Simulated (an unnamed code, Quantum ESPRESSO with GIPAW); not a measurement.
# Li2CO3 (Zabuyelite): working out the 17O quadrupolar coupling

A plane-wave PAW calculation (PBEsol, the unnamed code) gives this electric field gradient, in 10²¹ V/m² and Cartesian axes, at one O site of Li2CO3 (Zabuyelite) (atom 5; bound to CLi2; site symmetry 2):

```
    -10.7050        0.0000       -3.7849
      0.0000       11.8081        0.0000
     -3.7849        0.0000       -1.1031
```

17O has spin 5/2, Q = -0.02558 barn and |γ|/2π = 5.7742 MHz/T. The cell is the C2/c form of a database entry, atoms relaxed, static and at 0 K. The PAW files were made for PBE.

**Task.** Find C_Q, η_Q and ν_Q, and the shift and width of the central transition under fast MAS at 16.4 T and 20 T.

1. The tensor is symmetric and traceless. Its eigenvalues, ordered by size, are V_xx = 0.2094, V_yy = 11.8081 and V_zz = -12.0175.

2. η_Q = (V_xx − V_yy)/V_zz = 0.965.

3. C_Q = eQV_zz/h. One unit of 10²¹ V/m² with one barn gives 24.18 MHz, so C_Q = 24.18 × −0.02558 × −12.0175 = 7.433 MHz. A spectrum shows its size, not its sign.

4. ν_Q = 3C_Q/[2I(2I−1)] = 1.115 MHz in size, and P_Q = |C_Q|√(1 + η²/3) = 8.509 MHz.

5. The resonances lie at ν0 = 94.70 and 115.48 MHz, so ν_Q/ν0 is 0.012 at most and second order holds. The centre of gravity moves by δ_Q = −(3/40)(P_Q/ν0)² F × 10⁶ ppm, with F = [I(I+1) − 3/4]/[I²(2I−1)²] = 0.08: -48.4 ppm at 16.4 T and -32.6 ppm at 20 T.

6. Summing the second-order term over orientations gives a full width of 107 ppm (10 kHz) and 71.8 ppm (8.3 kHz). In ppm both fall as 1/B²: (16.4/20)² = 0.672. The spinning rate must pass the static width for this shape to show cleanly.

Measured cost: 1.7 s on 4 threads of Arm Neoverse V1, shared host (unnamed code, SCF and fields at the nuclei, PBEsol, Li2CO3, 12 atoms, k-mesh 4×4×3, cutoff 420 eV).

[Banner, clock, file and message-heading lines were taken out of the pw.x and gipaw.x logs.]

[Logs are printed without paths, hosts, clocks, repeated set-up lines and the standing remarks that a program may print on its own settings, such as how far it seeks lower states.]

[Hosts, paths, dates, database ids (printed as entryN), source tags and the programs' standing remarks are cut or masked in the printed files.]

[This study's Quantum ESPRESSO runs used a patched development version (8.0dev).]
